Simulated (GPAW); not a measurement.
# Cost against accuracy in the optics of HgSe, part 2 of 2

Aim: to see which settings the spectrum of HgSe depends on, and what each costs.

GPAW 26.7.0; DFT, LDA, plane-wave PAW (GPAW data sets), scalar-relativistic, RPA, optical limit.

So far. Step 2 (Ground state): There are states at the Fermi level within the smearing, so the occupations stay smeared and the carriers get a Drude term. Step 5 (Carrier damping, 0.01 eV): The centre of weight of the strongest loss peak stays at 16.1 eV, at about the same cost with the bands' step included (this step alone took 13 s, against 13 s).

### 8. Dielectric function on the coarser mesh, 8×8×8

This step: DFT, LDA, plane-wave PAW (GPAW data sets), scalar-relativistic, RPA, optical limit (GPAW 26.7.0).

Input file df.py:

```python
from gpaw.response.df import DielectricFunction

df = DielectricFunction('full.gpw', frequencies={'type': 'nonlinear', 'domega0': 0.03, 'omega2': 8},
                        ecut=50,
                        eta=0.1,
                        nbands=41,
                        rate=0.05,
                        txt='df.txt')
for direction in ['x']:
    df.get_dielectric_function(xc='RPA', direction=direction, filename=f'df_{direction}.csv')
```

The run is started by

```
> OMP_NUM_THREADS=1 python df.py
```

Numbers of over 12 decimals in the logs are rounded to 6 here.

Output:

```text
Using integrator: PointIntegrator
NonLinearFrequencyDescriptor(from 0.000 to 97.120 eV, 538 points)
Nonperiodic BCs:  [False False False]
Using integrator: PointIntegrator
NonLinearFrequencyDescriptor(from 0.000 to 97.120 eV, 538 points)
Nonperiodic BCs:  [False False False]
Using integrator: PointIntegrator

Calculating chi0 body with:
    Ground state adapter containing:
    Number of spins: 1
    Number of kpoints: 512
    Number of irreducible kpoints: 29
    Number of completely occupied states: 10
    Number of partially occupied states: 13

[...]
Integral kind: spectral function wings

Calculating drude chi0 with:
    Number of frequency points:538
    Plasma frequency decay rate: 0.05 eV

    Ground state adapter containing:
    Number of spins: 1
    Number of kpoints: 512
    Number of irreducible kpoints: 29
    Number of completely occupied states: 10
    Number of partially occupied states: 13

Symmetries of q_c:
    Direct symmetries (Uq -> q): 24
    Indirect symmetries (TUq -> q): 24
In total 48 allowed symmetries.

29 groups of equivalent kpoints. 94.3359375% reduction.

Integral kind: intraband
Plasma frequency:
[[0.3+0.j 0. +0.j 0. -0.j]
 [0. +0.j 0.3+0.j 0. -0.j]
 [0. -0.j 0. -0.j 0.3+0.j]]
```

Wall time 6.8 s (1 thread of Arm Neoverse V1, shared host); peak memory 0.3 GiB.

This step gave:

| Property | Result |
| --- | --- |
| centre of weight of the strongest loss peak in the window | 16.29 eV |

The sum runs over mesh points 0.22 Å⁻¹ apart with no interpolation, so peaks are partly noise of the mesh, and the Drude plasma energy, a sum over the Fermi surface, isn't converged.

The Im ε has structure finer than the step of the table below, so its rows give means over 0.5 eV, whole bins alone (the curve runs from 0.305 to 25.0 eV). Peaks (eV: height): base run 0.37: 11.5, 0.75: 6.83, 1.28: 8.56, 1.77: 10.8, 2.43: 10.1, 5.12: 8.80, 6.60: 6.02; dielectric function on the coarser mesh, 8×8×8 0.72: 21.6, 1.49: 17.2, 1.91: 11.1, 2.32: 10.5, 2.98: 9.89, 4.16: 8.27, 4.98: 9.41.

The runs together. The Im ε by photon energy; means over each step:

```
photon energy (eV)  base run  dielectric function on the coarser mesh, 8×8×8
               1.0      5.81                                            6.75
               1.5      6.75                                            10.2
               2.0      8.89                                            8.54
               2.5      8.70                                            7.37
               3.0      6.40                                            7.81
               3.5      4.98                                            4.08
               4.0      5.21                                            5.96
               4.5      5.06                                            4.58
               5.0      8.00                                            7.93
               5.5      6.18                                            6.09
               6.0      4.42                                            5.08
               6.5      5.20                                            4.94
               7.0      4.88                                            4.78
               7.5      4.75                                            4.78
               8.0      3.41                                            3.52
               8.5      2.65                                            2.56
               9.0      2.07                                            2.07
               9.5      1.88                                            1.86
              10.0      2.09                                            2.17
              10.5      1.60                                            1.57
              11.0      1.32                                            1.32
              11.5      1.10                                            1.03
              12.0      1.02                                            1.15
              12.5      1.02                                           0.957
              13.0      1.06                                            1.03
              13.5     0.892                                           0.932
              14.0     0.730                                           0.728
              14.5     0.678                                           0.628
              15.0     0.546                                           0.597
              15.5     0.558                                           0.587
              16.0     0.603                                           0.591
              16.5     0.571                                           0.536
              17.0     0.431                                           0.419
              17.5     0.461                                           0.462
              18.0     0.521                                           0.547
              18.5     0.605                                           0.615
              19.0     0.593                                           0.594
              19.5     0.497                                           0.495
              20.0     0.468                                           0.450
              20.5     0.444                                           0.420
              21.0     0.421                                           0.455
              21.5     0.414                                           0.402
              22.0     0.343                                           0.370
              22.5     0.318                                           0.325
              23.0     0.349                                           0.322
              23.5     0.353                                           0.347
              24.0     0.322                                           0.306
              24.5     0.273                                           0.292
```

The centre of weight of the strongest loss peak goes from 16.1 to 16.3 eV, in 38 % of the base run's time with the bands' step included (this step alone took 6.8 s, against 13 s).

### 9. Results

```yaml
centre_of_weight_of_the_strongest_loss_peak_in_the_window_first_axis: 16.1 eV
```

The centre of weight of the loss peak changes by under 1 % in “dielectric function on the coarser mesh, 8×8×8” and “carrier damping, 0.01 eV”. The carriers' damping of 0.05 eV is typed, not computed; it shapes the response at the lowest energies. Spin-orbit coupling is left out although heavy atoms are present. In this version of GPAW the matrix elements of the optical limit are incomplete, which can lower ε − 1 by up to a tenth where first-row anions or d states rule, and shift it by more in d metals. GPAW's carrier term has the form −ωp²/(ω + i·rate)², which damps like twice the rate and fails at low energy, so the curves leave the lowest energies out. In the base run the sum runs over mesh points 0.14 Å⁻¹ apart with no interpolation, so peaks are partly noise of the mesh, and the Drude plasma energy, a sum over the Fermi surface, isn't converged.

[Machine, clock and banner lines and Python warnings are left out of the logs.]

[Logs are printed without paths, hosts, clocks, repeated set-up lines and the standing remarks that a program may print on its own settings, such as how far it seeks lower states.]

[Hosts, paths, dates, database ids (printed as entryN), source tags and the programs' standing remarks are cut or masked in the printed files.]
